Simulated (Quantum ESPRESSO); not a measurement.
# ErN: which magnetic order is lowest

Aim: find out which collinear order of ErN costs least.

Method: PBE; plane waves with SSSP 1.3 efficiency PBE potentials, no spin-orbit coupling, in Quantum ESPRESSO 7.5.

Report form: the programs' logs are mostly left out.

The database entry behind the starting cell differs from later determinations by our own check (about 0.15 % long), so it need not match the best structure at ambient conditions.

### 1. The structure

Symmetry: Fm-3m, No. 225, cubic system. The conventional cell has a = 4.848 Å, b = 4.848 Å, c = 4.848 Å, α = 90.00°, β = 90.00°, γ = 90.00°. Er has 6 N at 2.42 Å nearest. N has 6 Er at 2.42 Å nearest. Farther neighbours and most contacts between anions are not listed.

The cell comes from the Crystallography Open Database.

### 2. Run 1, typed as ferro +

The signs are those of the starting moments on the seeded atoms, the atoms that are given a moment.

pw.in reads:

```
&CONTROL
  calculation = 'scf'
  prefix = 'pwscf'
  outdir = './tmp'
  pseudo_dir = './pseudo'
  disk_io = 'nowf'
/
&SYSTEM
  ibrav = 0
  nat = 2
  ntyp = 2
  ecutwfc = 60
  ecutrho = 480
  nbnd = 22
  occupations = 'smearing'
  smearing = 'fd'
  degauss = 0.00999582
  nspin = 2
  starting_magnetization(1) = 0.1364
  starting_magnetization(2) = 0
/
&ELECTRONS
  conv_thr = 4d-09
  electron_maxstep = 150
  mixing_beta = 0.3
/
ATOMIC_SPECIES
Er    167.2590 Er.paw.z_22.atompaw.wentzcovitch.v1.2.upf
N      14.0070 N.pbe-n-radius_5.UPF
CELL_PARAMETERS angstrom
   0.0000000000    2.4240500000    2.4240500000
   2.4240500000    0.0000000000    2.4240500000
   2.4240500000    2.4240500000    0.0000000000
ATOMIC_POSITIONS crystal
Er      0.0000000000    0.0000000000    0.0000000000
N       0.5000000000    0.5000000000    0.5000000000
K_POINTS automatic
8 8 8 0 0 0
```

On the command line:

```sh
$ OMP_NUM_THREADS=1 mpirun -n 2 pw.x -nk 2 -in pw.in > pw.out
```

The job ended after 47 s (2 MPI ranks of Intel Xeon at 2.60GHz (Ice Lake), shared host; peak memory 0.51 GiB; 94 s of CPU time).

Spin moment in the atom's sphere by atom:

| atom | spin moment in the atom's sphere (μB) |
| --- | --- |
| Er1 | 2.79 |
| N2 | 0.14 |

This step gave:

- smearing term TS: 0.5396 eV
- magnetization: 2.957 μB
- absolute magnetization: 2.961 μB
- final state: ferromagnetic

Spin density in the ac plane of the conventional cell at fractional y = 0.000, with atoms of Er and N within 0.2 Å of it.

Ten even steps from '0' (0.0 e/Å³) to '9' (4.2 e/Å³), each cell a mean:
```
73000000000016
20000000000001
00000000000000
00000000000000
00000011000000
00000167300000
00000289500000
00000034200000
00000000000000
00000000000000
00000000000000
41000000000003
94000000000027
```
Columns run along a (4.8 Å), rows up along c (4.8 Å), edges of the conventional cell, whose origin can differ from the input's. Atoms in or near the plane, at fractional coordinates: Er at (0.00, 0.00), Er at (0.50, 0.50), N at (0.50, 0.00), N at (0.00, 0.50).

Valence density in the ac plane of the conventional cell at fractional y = 0.000, with atoms of Er and N within 0.2 Å of it. It is the smooth field of the valence electrons, not physical close to the nuclei.

Ten steps, logarithmic in the rise over the least value, from '_' (0 e/Å³) to '@' (21 e/Å³), each cell a mean:
```
@@%%++..::==++++++--..--##@@
##++::__..::====--..__..==**
--::______....::..______..::
::..______..::::::______....
==--..__..==****++::__..::--
++++::..--**@@@@%%++..::==++
++++--..--##@@@@%%++::::==++
++==::..::**%%%%##==....--++
--::..____::==++--..____..::
....________......________..
==--..____..::::::..____::==
%%##==....--==++==::..::++%%
@@%%++::::==++++++--..--##@@
```
Columns run along a (4.8 Å), rows up along c (4.8 Å), edges of the conventional cell, whose origin can differ from the input's. Atoms in or near the plane, at fractional coordinates: Er at (0.00, 0.00), Er at (0.50, 0.50), N at (0.50, 0.00), N at (0.00, 0.50).

### 3. Start 2: antiferro q=(0,1/2,1/2) +−

This order needs a doubled cell of 4 atoms. The wavevector q is in fractions of the reciprocal vectors of the crystal's primitive cell, as the cells of these inputs are built from it; moments change sign between cells as cos(2π q·R).

pw.in reads:

```
&CONTROL
  calculation = 'scf'
  prefix = 'pwscf'
  outdir = './tmp'
  pseudo_dir = './pseudo'
  disk_io = 'nowf'
/
&SYSTEM
  ibrav = 0
  nat = 4
  ntyp = 3
  ecutwfc = 60
  ecutrho = 480
  nbnd = 36
  occupations = 'smearing'
  smearing = 'fd'
  degauss = 0.00999582
  nspin = 2
  starting_magnetization(1) = 0.1364
  starting_magnetization(2) = -0.1364
  starting_magnetization(3) = 0
/
&ELECTRONS
  conv_thr = 8d-09
  electron_maxstep = 150
  mixing_beta = 0.3
/
ATOMIC_SPECIES
Er1   167.2590 Er.paw.z_22.atompaw.wentzcovitch.v1.2.upf
Er2   167.2590 Er.paw.z_22.atompaw.wentzcovitch.v1.2.upf
N      14.0070 N.pbe-n-radius_5.UPF
CELL_PARAMETERS angstrom
   0.0000000000    2.4240500000    2.4240500000
   4.8481000000    0.0000000000    4.8481000000
   4.8481000000    2.4240500000    2.4240500000
ATOMIC_POSITIONS crystal
Er1     0.0000000000    0.0000000000    0.0000000000
Er2     0.0000000000    0.5000000000    0.0000000000
N       0.5000000000    0.0000000000    0.5000000000
N       0.5000000000    0.5000000000    0.5000000000
K_POINTS automatic
8 4 8 0 0 0
```

Elapsed: 17 min, on 2 MPI ranks; peak memory 1 GiB; 34 min of CPU time.

Spin moment in the atom's sphere by atom:

| atom | spin moment in the atom's sphere (μB) |
| --- | --- |
| Er1 | 2.75 |
| Er2 | -2.75 |
| N3 | -0.04 |
| N4 | 0.03 |

Read from the output:

```
smearing term TS       : 1.110 eV
magnetization          : 0 μB
absolute magnetization : 5.619 μB
final state            : antiferromagnetic
```

Spin density in the ac plane of the conventional cell at fractional y = 0.000, with atoms of Er and N within 0.2 Å of it.

Values in e/Å³, 14 rows by 14 columns, each cell a mean:
```
 3.4  1.7  0.3  0.0  0.0  0.0  0.0  0.0  0.0  0.0  0.0  0.1  0.8  2.8
 1.1  0.4  0.0  0.0  0.0  0.0  0.0  0.0  0.0  0.0  0.0  0.0  0.2  0.8
 0.1  0.0  0.0  0.0  0.0  0.0  0.0  0.0  0.0  0.0  0.0  0.0  0.0  0.1
 0.0  0.0  0.0  0.0  0.0  0.0  0.0  0.0  0.0  0.0  0.0  0.0  0.0  0.0
 0.0  0.0  0.0  0.0  0.0  0.0 -0.3 -0.4 -0.1  0.0  0.0  0.0  0.0  0.0
 0.0  0.0  0.0  0.0  0.0 -0.4 -1.7 -2.1 -1.0 -0.1  0.0  0.0  0.0  0.0
 0.0  0.0  0.0  0.0 -0.1 -1.1 -3.4 -4.2 -2.1 -0.4  0.0  0.0  0.0  0.0
 0.0  0.0  0.0  0.0 -0.1 -0.8 -2.8 -3.4 -1.7 -0.3  0.0  0.0  0.0  0.0
 0.0  0.0  0.0  0.0  0.0 -0.2 -0.8 -1.1 -0.4  0.0  0.0  0.0  0.0  0.0
 0.0  0.0  0.0  0.0  0.0  0.0 -0.1 -0.1  0.0  0.0  0.0  0.0  0.0  0.0
 0.0  0.0  0.0  0.0  0.0  0.0  0.0  0.0  0.0  0.0  0.0  0.0  0.0  0.0
 0.4  0.1  0.0  0.0  0.0  0.0  0.0  0.0  0.0  0.0  0.0  0.0  0.0  0.3
 2.1  1.0  0.1  0.0  0.0  0.0  0.0  0.0  0.0  0.0  0.0  0.0  0.4  1.7
 4.2  2.1  0.4  0.0  0.0  0.0  0.0  0.0  0.0  0.0  0.0  0.1  1.1  3.4
```
Columns run along a (4.8 Å), rows up along c (4.8 Å), edges of the conventional cell, whose origin can differ from the input's. Atoms in or near the plane, at fractional coordinates: Er at (0.00, 0.00), Er at (0.50, 0.50), N at (0.50, 0.00), N at (0.00, 0.50).

Valence density in the ac plane of the conventional cell at fractional y = 0.000, with atoms of Er and N within 0.2 Å of it. It is the smooth field of the valence electrons, not physical close to the nuclei.

Ten steps, logarithmic in the rise over the least value, from '0' (0 e/Å³) to '9' (21 e/Å³), each cell a mean:
```
98512455531379
76311244320147
32100122100013
11000112100001
32101355410023
54212688741135
55313799852245
55313799851245
43201477631124
21000133210012
21000011100011
54100233210135
87411355421268
98522455531379
```
Columns run along a (4.8 Å), rows up along c (4.8 Å), edges of the conventional cell, whose origin can differ from the input's. Atoms in or near the plane, at fractional coordinates: Er at (0.00, 0.00), Er at (0.50, 0.50), N at (0.50, 0.00), N at (0.00, 0.50).

### 4. Start 3: antiferro q=(0,0,1/2) +−

This order needs a doubled cell of 4 atoms.

pw.in: that of step 3 with these lines changed.

```diff
@@ -33,10 +33,10 @@
    0.0000000000    2.4240500000    2.4240500000
-   4.8481000000    0.0000000000    4.8481000000
-   4.8481000000    2.4240500000    2.4240500000
+   2.4240500000    0.0000000000    2.4240500000
+   4.8481000000    4.8481000000    0.0000000000
 ATOMIC_POSITIONS crystal
 Er1     0.0000000000    0.0000000000    0.0000000000
-Er2     0.0000000000    0.5000000000    0.0000000000
-N       0.5000000000    0.0000000000    0.5000000000
-N       0.5000000000    0.5000000000    0.5000000000
+Er2     0.0000000000    0.0000000000    0.5000000000
+N       0.5000000000    0.5000000000    0.2500000000
+N       0.5000000000    0.5000000000    0.7500000000
 K_POINTS automatic
-8 4 8 0 0 0
+8 8 4 0 0 0
```

It took 9.6 min on 2 MPI ranks; peak memory 0.97 GiB.

Spin moment in the atom's sphere by atom:

```
atom  spin moment in the atom's sphere (μB)
 Er1                                   2.74
 Er2                                  -2.74
  N3                                   0.00
  N4                                   0.00
```

This step gave:

| Item | Value |
| --- | --- |
| smearing term TS | 1.096 eV |
| magnetization | 0 μB |
| absolute magnetization | 5.549 μB |
| final state | antiferromagnetic |

### 5. Start 4: no spin polarisation

pw.in reads:

```
&CONTROL
  calculation = 'scf'
  prefix = 'pwscf'
  outdir = './tmp'
  pseudo_dir = './pseudo'
  disk_io = 'nowf'
/
&SYSTEM
  ibrav = 0
  nat = 2
  ntyp = 2
  ecutwfc = 60
  ecutrho = 480
  nbnd = 20
  occupations = 'smearing'
  smearing = 'fd'
  degauss = 0.00999582
/
&ELECTRONS
  conv_thr = 4d-09
  electron_maxstep = 150
  mixing_beta = 0.3
/
ATOMIC_SPECIES
Er    167.2590 Er.paw.z_22.atompaw.wentzcovitch.v1.2.upf
N      14.0070 N.pbe-n-radius_5.UPF
CELL_PARAMETERS angstrom
   0.0000000000    2.4240500000    2.4240500000
   2.4240500000    0.0000000000    2.4240500000
   2.4240500000    2.4240500000    0.0000000000
ATOMIC_POSITIONS crystal
Er      0.0000000000    0.0000000000    0.0000000000
N       0.5000000000    0.5000000000    0.5000000000
K_POINTS automatic
8 8 8 0 0 0
```

The job ended after 25 s (2 MPI ranks; peak memory 0.23 GiB; 51 s of CPU time).

Read from the output:

```yaml
smearing_term_ts: 0.7311 eV
final_state: non-magnetic (no spin polarisation)
```

### 6. Energies of the orders

An order is kept where moments of 0.15 μB or more survive with the typed signs; meshes match where a doubled cell samples the same k points as the first cell.

Orders:

```
                     start        final state  typed order kept  energy over the lowest (meV a seeded atom)  largest site moment (μB)  net moment (μB a cell of the first run)  mesh matched  CPU time (s)
                   ferro +      ferromagnetic               yes                                           0                     2.786                                    2.957           yes         94.22
antiferro q=(0,1/2,1/2) +-  antiferromagnetic               yes                                       8.079                     2.753                                        0           yes          2012
  antiferro q=(0,0,1/2) +-  antiferromagnetic               yes                                      0.6416                     2.743                                        0           yes          1152
      no spin polarisation       non-magnetic                 -                                       986.1                         0                                        0           yes         50.57
```

### 7. The lowest state again, with its states saved

pw.in reads:

```
&CONTROL
  calculation = 'scf'
  prefix = 'pwscf'
  outdir = './tmp'
  pseudo_dir = './pseudo'
  disk_io = 'low'
/
&SYSTEM
  ibrav = 0
  celldm(1) = 8
  nat = 2
  ntyp = 2
  ecutwfc = 60
  ecutrho = 480
  nbnd = 26
  occupations = 'smearing'
  smearing = 'fd'
  degauss = 0.00999582
  nspin = 2
  starting_magnetization(1) = 0.1364
  starting_magnetization(2) = 0
/
&ELECTRONS
  conv_thr = 4d-09
  electron_maxstep = 150
  mixing_beta = 0.3
/
ATOMIC_SPECIES
Er    167.2590 Er.paw.z_22.atompaw.wentzcovitch.v1.2.upf
N      14.0070 N.pbe-n-radius_5.UPF
CELL_PARAMETERS alat
   0.0000000000000    0.5725988265499    0.5725988265499
   0.5725988265499    0.0000000000000    0.5725988265499
   0.5725988265499    0.5725988265499    0.0000000000000
ATOMIC_POSITIONS crystal
Er      0.0000000000    0.0000000000    0.0000000000
N       0.5000000000    0.5000000000    0.5000000000
K_POINTS automatic
8 8 8 0 0 0
```

The job ended after 47 s (2 MPI ranks; peak memory 0.51 GiB; 94 s of CPU time).

Numbers from this step:

```
smearing term TS       : 0.5396 eV
magnetization          : 2.957 μB
absolute magnetization : 2.961 μB
final state            : ferromagnetic
largest moment         : 2.786 μB
```

### 8. Löwdin moments

projwfc.x projects the saved states on orthogonalised atomic orbitals of the pseudopotential files.

Run time: 3.6 s. Hardware: 2 MPI ranks; peak memory 0.2 GiB.

```
atom  moment in the sphere (μB)  Löwdin moment (μB)  Löwdin charge (e)
 Er1                      2.786               2.752             21.788
  N2                      0.141               0.206              5.196
```

### 9. Outcome

```
lowest state found      : ferromagnetic (from ferro +)
largest site moment     : 2.79 μB
next state with moments : antiferromagnetic, 0.642 meV a seeded atom higher
state without moments   : 986 meV a seeded atom higher
```

In words: The two lowest states lie so close that the mesh, the smearing, the functional or spin–orbit coupling could swap them. Forming the moments gains more than four times the spread of the orders, as local moments do. The smearing terms TS of the orders run from 540 to 555 meV a seeded atom, so the differences would change at a smaller width: an order with a larger TS is lowered more by the smearing. The largest moment reads 2.79 μB in the sphere and 2.75 μB by Löwdin projection; a site moment hangs on how space is shared out. This is the lowest of 4 collinear or spinless starts, no proof of the ground state. Open 4f shells have many stationary orbital fillings, so the state need not be the lowest, and spin-only moments miss the orbital part. Without a U the 4f states are treated as itinerant, which they seldom are. Energies are free energies at an electronic temperature of 1580 K, which lowers moments and differences where the moments are itinerant.

[Logs and program files are shortened in this print: banners, set-up blocks, solver, clock and traceback lines can be left out without a mark of their own.]

[Logs are printed without paths, hosts, clocks, repeated set-up lines and the standing remarks that a program may print on its own settings, such as how far it seeks lower states.]

[Hosts, paths, dates, database ids (printed as entryN), source tags and the programs' standing remarks are cut or masked in the printed files.]

[Where a cell is said to come from a database of computed structures, the database is the Materials Project.]
